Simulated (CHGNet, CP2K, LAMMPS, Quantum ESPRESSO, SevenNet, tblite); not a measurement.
# Bulk modulus two ways: glassy 72SiO2-17Al2O3-6BaO-6ZnO (mol %) (116 atoms), QE, PBE

The cell holds 116 atoms (26 Si, 12 Al, 2 Ba, 2 Zn and 74 O). Recipe: 116 atoms (26 Si, 12 Al, 2 Ba, 2 Zn, 74 O) placed at random at 2.55 g/cm³, melted at 4000 K for 10 ps at fixed volume with the Morse and Coulomb pair potential with partial charges (Pedone, Malavasi, Menziani, Cormack and Segre, J. Phys. Chem. B 110, 11780 (2006)). Quenched from 4000 K to 300 K at 50 K/ps and fixed volume, held 5 ps. Then the atoms were relaxed with SevenNet 0 in the fixed cell.

Calculated with Quantum ESPRESSO 7.5: PBE; plane waves, SSSP efficiency, 60/480 Ry; k-points Γ. The cell is scaled evenly by ±3 % in volume, and SevenNet 0 relaxes the atoms at each volume before the single point.

```
volume (Å³/atom)  energy less the middle row's (meV/atom)  pressure (GPa)
          14.394                                   -0.839           0.536
          14.839                                    0.000          -1.095
          15.284                                    5.102          -2.731
```

**Question.** Find the bulk modulus at the middle volume from the pressures and from the energies, and check the printed pressure against the slope of the energy (1 meV/Å³ = 0.16022 GPa).

Worked:

The step is h = 0.4452 Å³. From pressures: B = −V dP/dV = 14.839 × (0.536 − (-2.731)) / (2 × 0.4452) = 54.5 GPa.

From energies: B = V d²E/dV² = 14.839 × (-0.839 + (5.102)) / 0.4452² = 319.2 meV/Å³ = 51.1 GPa.

Slope: P = −dE/dV = −(5.102 − (-0.839)) / (2 × 0.4452) = -6.67 meV/Å³ = -1.07 GPa, against -1.10 GPa printed.

The two moduli agree within 6 %.

A central difference over ±3 % overstates P by about B(1 + B′)(0.03)²/6, some 0.04 GPa for B′ = 4. The atoms follow SevenNet 0, so this level's forces do work along the path, which enters the energies but not the printed pressures.

Limits: three points, a static cell at zero temperature, the cell shape held; the modulus is that at -1.1 GPa, not at zero pressure.

Measured cost of this study's runs, whether or not they are used above (BaAl6ZnSi13O37, 116 atoms), on shared hosts:

| program | run | level | k-mesh | hardware | runs | wall time |
| --- | --- | --- | --- | --- | --- | --- |
| Quantum ESPRESSO's pw.x | SCF | PBE | 1×1×1 | 4 MPI ranks of Arm Neoverse V1 | 3 | 9.9 to 12 min each |

[Logs are printed without paths, hosts, clocks, repeated set-up lines and the standing remarks that a program may print on its own settings, such as how far it seeks lower states.]

[Hosts, paths, dates, database ids (printed as entryN), source tags and the programs' standing remarks are cut or masked in the printed files.]
